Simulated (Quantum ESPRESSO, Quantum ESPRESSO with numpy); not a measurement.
# Carriers in Na2S

Wanted: the gap, valleys, effective masses and constant-relaxation-time transport of Na2S.

Main program and level: Quantum ESPRESSO 7.5; DFT PBEsol, scalar-relativistic, plane waves, PseudoDojo norm-conserving pseudopotentials.

Report form: the programs' logs are mostly left out.

The database entry behind the starting cell differs from later determinations by our own check (about 0.15 % long), so it need not match the best structure at ambient conditions.

## Step 1: The structure

It takes space group Fm-3m (No. 225, cubic). Conventional cell: a = 6.547 Å, b = 6.547 Å, c = 6.547 Å, α = 90.00°, β = 90.00°, γ = 90.00°. Nearest to Na lie 4 S at 2.83 Å. Nearest to S lie 8 Na at 2.83 Å. Farther neighbours and most contacts between anions are not listed.

## Step 2: A first look on a coarse mesh

A cheap first run: it tells metal from semiconductor and sets the mesh and the occupations of what follows.

The input, probe.in:

```
&control
   calculation = 'scf'
   prefix = 'x'
   outdir = './tmp'
   pseudo_dir = './pseudo'
   tprnfor = .true.
   tstress = .true.
   verbosity = 'high'
/
&system
   ibrav = 0
   nat = 3
   ntyp = 2
   ecutwfc = 88.0
   occupations = 'smearing'
   smearing = 'gaussian'
   degauss = 0.01
/
&electrons
   conv_thr = 1.0d-07
   mixing_beta = 0.7
   electron_maxstep = 100
/
ATOMIC_SPECIES
 Na     22.9898  Na.upf
 S      32.0600  S.upf
CELL_PARAMETERS angstrom
     0.000000000    3.273500000    3.273500000
     3.273500000    0.000000000    3.273500000
     3.273500000    3.273500000    0.000000000
ATOMIC_POSITIONS crystal
 Na     0.250000000   0.250000000   0.250000000
 Na     0.750000000   0.750000000   0.750000000
 S      0.000000000   0.000000000   0.000000000
K_POINTS automatic
 6 6 6 0 0 0
```

Launch:

```
$ OMP_NUM_THREADS=1 mpirun -n 4 pw.x -nk 4 -in probe.in > probe.out
```

Elapsed: 6.6 s, on 4 MPI ranks of Intel Xeon Platinum 8559C (Emerald Rapids), shared host; peak memory 0.11 GiB.

Numbers from this step:

```
free energy                  : -2786.4180 eV
energy per atom              : -928.8060 eV
volume per atom              : 23.39 Å³
pressure                     : -0.553 GPa
gap on the ground-state mesh : 2.357 eV
```

The cell starts near rest (-0.6 GPa), and the mesh shows a gap of 2.36 eV.

## Step 3: Ground state

The self-consistent density of the unstrained cell, on which its band runs build.

scf.in, as its differences from probe.in of step 2:

```diff
@@ -7,3 +7,2 @@
    tstress = .true.
-   verbosity = 'high'
 /
@@ -14,8 +13,7 @@
    ecutwfc = 88.0
-   occupations = 'smearing'
-   smearing = 'gaussian'
-   degauss = 0.01
+   occupations = 'fixed'
+   nbnd = 14
 /
 &electrons
-   conv_thr = 1.0d-07
+   conv_thr = 1.0d-12
    mixing_beta = 0.7
@@ -35,2 +33,2 @@
 K_POINTS automatic
- 6 6 6 0 0 0
+ 8 8 8 0 0 0
```

Launch:

```
$ OMP_NUM_THREADS=1 mpirun -n 4 pw.x -nk 4 -in scf.in > scf.out
```

Wall time 20 s (4 MPI ranks); peak memory 0.11 GiB.

This step gave:

* free energy: -2786.4181 eV
* pressure: -0.5660 GPa
* gap on the ground-state mesh: 2.358 eV

At this level the gap is 2.36 eV on the k-mesh of the self-consistent run, which can miss the band edges.

## Step 4: Bands over the whole zone

A mesh of 16×16×16 points at fixed density shows where the extrema lie and feeds the interpolation.

nscf.in, as its differences from scf.in of step 3:

```diff
@@ -1,3 +1,4 @@
 &control
-   calculation = 'scf'
+  verbosity = 'high'
+   calculation = 'nscf'
    prefix = 'x'
@@ -5,6 +6,5 @@
    pseudo_dir = './pseudo'
-   tprnfor = .true.
-   tstress = .true.
 /
 &system
+  nbnd = 21
    ibrav = 0
@@ -14,5 +14,6 @@
    occupations = 'fixed'
-   nbnd = 14
 /
 &electrons
+  diago_full_acc = .true.
+  diago_thr_init = 1.0d-9
    conv_thr = 1.0d-12
@@ -33,2 +34,2 @@
 K_POINTS automatic
- 8 8 8 0 0 0
+ 16 16 16 0 0 0
```

Launch:

```
$ OMP_NUM_THREADS=1 mpirun -n 4 pw.x -nk 4 -in nscf.in > nscf.out
```

The job ended after 45 s (4 MPI ranks; peak memory 0.08 GiB; 3 min of CPU time).

This step gave:

| Property | Result |
| --- | --- |
| gap on the band mesh | 2.358 eV |

## Step 5: Effective masses

Central differences along 13 directions give the curvature at each extremum. Two step lengths are used, which the caption names.

bands.in, as its differences from nscf.in of step 4:

```diff
@@ -2,3 +2,3 @@
   verbosity = 'high'
-   calculation = 'nscf'
+   calculation = 'bands'
    prefix = 'x'
@@ -33,3 +33,12 @@
  S      0.000000000   0.000000000   0.000000000
-K_POINTS automatic
- 16 16 16 0 0 0
+K_POINTS crystal
+ 106
+   0.000000000  0.000000000  0.000000000 1
+   0.000000000  0.004167950  0.004167950 1
+   0.004167950  0.000000000  0.004167950 1
+   0.004167950  0.004167950  0.000000000 1
+   0.002947185  0.002947185  0.005894371 1
+  -0.002947185  0.002947185  0.000000000 1
+   0.002947185  0.005894371  0.002947185 1
+  -0.002947185  0.000000000  0.002947185 1
+      [... 98 more points cut here ...]
```

Launch:

```
$ OMP_NUM_THREADS=1 mpirun -n 4 pw.x -nk 4 -in bands.in > bands.out
```

The job ended after 23 s (4 MPI ranks; peak memory 0.08 GiB; 91 s of CPU time).

This step gave:

| Item | Value |
| --- | --- |
| gap | 2.358 eV |
| least direct gap at the extrema | 2.358 eV |

Principal masses from central differences at 0.008 and 0.03 1/Å; none where several bands meet, where no mass tensor could be fitted or where the gap at the point is too small for a parabola; 0.04 and 0.08 1/Å away from Γ, extrapolated to zero step, since the plane-wave count jumps with k. Band extrema:

```csv
band,point,k1,k2,k3,valleys in the zone,degeneracy,E - E_VBM (eV),direct gap there (eV),m1 (m_e),m2 (m_e),m3 (m_e),DOS mass of one valley (m_e),conductivity mass (m_e),non-parabolicity (1/eV)
conduction,Γ,0,0,0,1,1,2.358,2.358,0.278,0.278,0.278,0.278,0.278,-
valence,Γ,0,0,0,1,3,0,2.358,-,-,-,-,-,-
```

Cartesian directions of the cell. Directional masses, by row:

```csv
band,point,branch from the edge,offset from the edge (eV),m along 100 (m_e),m along 010 (m_e),m along 001 (m_e),m along 110 (m_e),m along 101 (m_e),m along 011 (m_e),m along 111 (m_e)
conduction,Γ,1,0,0.278,0.278,0.278,0.278,0.278,0.278,0.278
valence,Γ,1,0,2.69,2.69,2.69,59.3,59.3,59.3,7.41
valence,Γ,2,0,2.69,2.69,2.69,2.69,2.69,2.69,7.41
valence,Γ,3,0,0.406,0.406,0.406,0.355,0.355,0.355,0.34
```

The band alignment (eV, zero at the valence-band maximum):

```csv
,energy (eV)
conduction Γ,2.36
valence Γ,0.00
valence Γ,0.00
valence Γ,0.00
```

The refined gap is 2.358 eV, within a few meV of the value on the ground-state mesh. The valence top is threefold here, which spin–orbit coupling would split.

## Step 6: Transport from the interpolated bands

The bands are interpolated by star functions and summed on a fine mesh. With rigid bands and one relaxation time τ, the Seebeck coefficient is free of τ and the conductivities scale with it.

This step: DFT PBEsol, scalar-relativistic, plane waves, PseudoDojo norm-conserving pseudopotentials (Quantum ESPRESSO with numpy post-processing).

This step gave:

- hole density-of-states mass at 300 K: 11.1 m_e, all valleys
- electron density-of-states mass at 300 K: 0.281 m_e, all valleys; rough where light
- gap used: 2.358 eV

Rigid bands, constant relaxation time; rows that the mesh does not resolve are left out; x, y and z agree. Transport, by row, the first 40 of 47 rows:

```csv
T (K),"doping (cm^-3, + holes)",mu - E_VBM (eV),S x (uV/K),sigma/tau x (1/(Ω m s)),kappa_e/tau x (W/(m K s)),S² sigma/tau x (W/(m K² s)),"R_H, B along z (cm³/C)",Lorenz number (1e-8 V²/K²),conductivity mass (m_e),minority/majority carriers,mean S with tau ~ 1/DOS (uV/K)
300,-1.00e21,3.29,-10.9,5.44e19,3.97e14,6.47e9,-0.00623,2.43,0.518,4.90e-56,-2.1
300,-3.00e20,2.845,-21.8,2.15e19,1.56e14,1.02e10,-0.0208,2.42,0.394,4.90e-48,-9
300,-1.00e20,2.611,-41.5,8.36e18,5.91e13,1.44e10,-0.0625,2.36,0.337,1.30e-43,-22.7
300,-3.00e19,2.473,-86.7,2.71e18,1.78e13,2.04e10,-0.208,2.19,0.312,8.90e-41,-52.1
300,-1.00e19,2.406,-151.8,9.37e17,5.68e12,2.16e10,-0.623,2.02,0.301,3.60e-39,-107.2
300,-3.00e18,2.359,-241.8,2.86e17,1.65e12,1.67e10,-2.08,1.92,0.296,7.20e-38,-189.9
300,-1.00e18,2.326,-332,9.58e16,5.41e11,1.06e10,-6.25,1.88,0.294,7.70e-37,-277.2
300,-1.00e17,2.265,-528.4,9.60e15,5.37e10,2.68e9,-62.6,1.87,0.294,8.40e-35,-472
300,1.00e17,0.2361,988.1,1.06e15,5.63e9,1.04e9,49.7,1.76,2.65,8.50e-35,947.6
300,1.00e18,0.1766,789.7,1.06e16,5.63e10,6.63e9,4.97,1.76,2.65,8.40e-37,749.2
300,3.00e18,0.1482,695.1,3.19e16,1.69e11,1.54e10,1.66,1.76,2.65,9.40e-38,654.6
300,1.00e19,0.117,591.4,1.06e17,5.63e11,3.72e10,0.497,1.77,2.65,8.40e-39,550.9
300,3.00e19,0.0884,496.9,3.19e17,1.69e12,7.87e10,0.165,1.77,2.65,9.30e-40,456.5
300,1.00e20,0.0565,393.8,1.06e18,5.65e12,1.64e11,0.0494,1.78,2.66,8.10e-41,353.5
300,3.00e20,0.026,300.9,3.17e18,1.71e13,2.87e11,0.0163,1.8,2.67,8.30e-42,261.1
300,1.00e21,-0.0125,203.4,1.04e19,5.84e13,4.31e11,0.00476,1.87,2.71,5.60e-43,164.8
600,-1.00e21,3.286,-22.2,5.41e19,7.83e14,2.66e10,-0.00624,2.41,0.521,6.30e-28,-3
600,-3.00e20,2.839,-43,2.13e19,3.01e14,3.94e10,-0.0209,2.35,0.397,1.20e-23,-17.7
600,-1.00e20,2.601,-81.1,8.20e18,1.08e14,5.39e10,-0.0626,2.19,0.344,3.60e-21,-45.7
600,-3.00e19,2.453,-150.9,2.64e18,3.16e13,6.00e10,-0.209,2,0.321,2.10e-19,-103.4
600,-1.00e19,2.368,-232.4,9.00e17,1.03e13,4.86e10,-0.625,1.9,0.313,3.30e-18,-178.9
600,-3.00e18,2.295,-331,2.73e17,3.04e12,2.99e10,-2.09,1.86,0.31,4.50e-17,-274.6
600,-1.00e18,2.235,-424.1,9.12e16,1.01e12,1.64e10,-6.26,1.84,0.309,4.30e-16,-366.8
600,-1.00e17,2.114,-621.8,9.13e15,1.01e11,3.53e9,-62.6,1.84,0.309,4.40e-14,-564.1
600,1.00e17,0.524,1068,9.73e14,8.54e9,1.11e9,47.6,1.46,2.9,4.40e-14,1032
600,1.00e18,0.405,869.8,9.73e15,8.54e10,7.36e9,4.76,1.46,2.9,4.40e-16,833.8
600,3.00e18,0.3482,775.1,2.92e16,2.56e11,1.75e10,1.59,1.46,2.9,4.90e-17,739.2
600,1.00e19,0.2859,671.4,9.73e16,8.54e11,4.38e10,0.476,1.46,2.9,4.40e-18,635.5
600,3.00e19,0.2289,576.8,2.92e17,2.56e12,9.70e10,0.159,1.46,2.9,4.90e-19,540.9
600,1.00e20,0.1661,473.2,9.71e17,8.54e12,2.18e11,0.0476,1.46,2.9,4.30e-20,437.5
600,3.00e20,0.1078,379,2.91e18,2.56e13,4.18e11,0.0158,1.47,2.91,4.70e-21,343.7
600,1.00e21,0.0404,276.9,9.60e18,8.54e13,7.36e11,0.00473,1.48,2.94,3.80e-22,243.3
900,-3.00e20,2.829,-64.1,2.10e19,4.27e14,8.62e10,-0.021,2.26,0.403,2.20e-15,-28
900,-1.00e20,2.583,-115.5,7.98e18,1.49e14,1.06e11,-0.0629,2.07,0.353,1.50e-13,-70.1
900,-3.00e19,2.419,-197,2.54e18,4.38e13,9.86e10,-0.209,1.92,0.333,4.30e-12,-143.6
900,-1.00e19,2.311,-284,8.64e17,1.44e13,6.97e10,-0.628,1.85,0.326,5.20e-11,-227
900,-3.00e18,2.209,-384.8,2.61e17,4.30e12,3.87e10,-2.09,1.83,0.324,6.40e-10,-326.4
900,-1.00e18,2.122,-478.7,8.72e16,1.43e12,2.00e10,-6.28,1.82,0.323,5.90e-9,-419.7
900,-1.00e17,1.942,-676.7,8.73e15,1.43e11,4.00e9,-62.8,1.82,0.323,6.00e-7,-617.6
900,1.00e17,0.8309,1104,8.84e14,9.65e9,1.08e9,50,1.21,3.19,6.00e-7,-
```

Mean of the diagonal. Table of Seebeck coefficient by p-type doping:

```csv
p-type doping (cm^-3),300 K (μV/K),600 K (μV/K),900 K (μV/K)
1.0e17,988,1068,1104
1.0e18,790,870,906
3.0e18,695,775,811
1.0e19,591,671,708
3.0e19,497,577,613
1.0e20,394,473,509
3.0e20,301,379,415
1.0e21,203,277,311
```

The density of states by energy, zero at the valence-band maximum; read off at these points:

```csv
energy (eV),density of states (states/eV/cell)
-1.50,1.68
-1.40,4.00
-1.34,6.93
-1.30,6.80
-1.20,2.80
-1.10,1.14
-1.00,1.55
-0.90,1.91
-0.80,2.25
-0.70,2.54
-0.60,2.67
-0.50,4.38
-0.40,6.14
-0.30,6.59
-0.20,7.17
-0.14,7.66
-0.10,5.03
0.00,0.746
0.10,0
0.20,0
0.30,0
0.40,0
0.50,0
0.60,0
0.70,0
0.80,0
0.90,0
1.00,0
1.10,0
1.20,0
1.30,0
1.40,0
1.50,0
1.60,0
1.70,0
1.80,0
1.90,0
2.00,0
2.10,0
2.20,0
2.30,0
2.40,0.0150
2.50,0.025
2.60,0.046
2.70,0.068
2.80,0.0620
2.90,0.0850
3.00,0.077
3.10,0.11
3.20,0.121
3.30,0.137
3.40,0.189
3.50,0.176
3.60,0.238
3.70,0.289
3.80,0.531
```

Settings: bands on 16×16×16 points, 940 star functions (5 a point), sums on 99×99×99; no shift of the gap.

The thermal density-of-states mass of electrons, 0.28 mₑ, agrees with 0.28 mₑ from the curvature and the valley count.

## Step 7: What came out

```yaml
gap: 2.358 eV, direct
valence_band_maximum: Γ
conduction_band_minimum: Γ
electron_masses_m: 0.278, 0.278, 0.278
hole_masses_along_100_from_the_top_branch_down_m: 2.69, 2.69, 0.406
hole_masses_along_111_from_the_top_branch_down_m: 7.41, 7.41, 0.34
seebeck_coefficient_at_300_k_n_type_1e19_cm_minus3_x_y_z: -152, -152, -152 µV/K
seebeck_coefficient_at_300_k_p_type_1e19_cm_minus3_x_y_z: 591, 591, 591 µV/K
```

What this shows: Na2S has a direct gap of 2.36 eV at this level, from Γ to Γ, with conductivity masses of 0.28 mₑ (from the curvature) for electrons and 2.6 mₑ (thermal average) for holes. The conduction valley is nearly isotropic. The valence top is 3-fold degenerate, so holes have several branches whose masses depend on direction. At 1e20 cm⁻³ and 300 K the power factor over τ is larger for holes, by a factor of 11; equal relaxation times are assumed, which favours heavy bands. Between 1e17 and 1e18 cm⁻³ the Seebeck coefficient of holes falls by 198 µV/K, the (k/e) ln 10 = 198 µV/K a decade of a non-degenerate gas. Semilocal functionals usually give gaps that are too small, and light masses that are too light along with them. Without spin–orbit coupling the valence top is threefold; the coupling would split off one band and change the heavy-hole masses.

[Launcher and loader lines and one remark on files are left out of these logs.]

[Logs are printed without paths, hosts, clocks, repeated set-up lines and the standing remarks that a program may print on its own settings, such as how far it seeks lower states.]

[Hosts, paths, dates, database ids (printed as entryN), source tags and the programs' standing remarks are cut or masked in the printed files.]
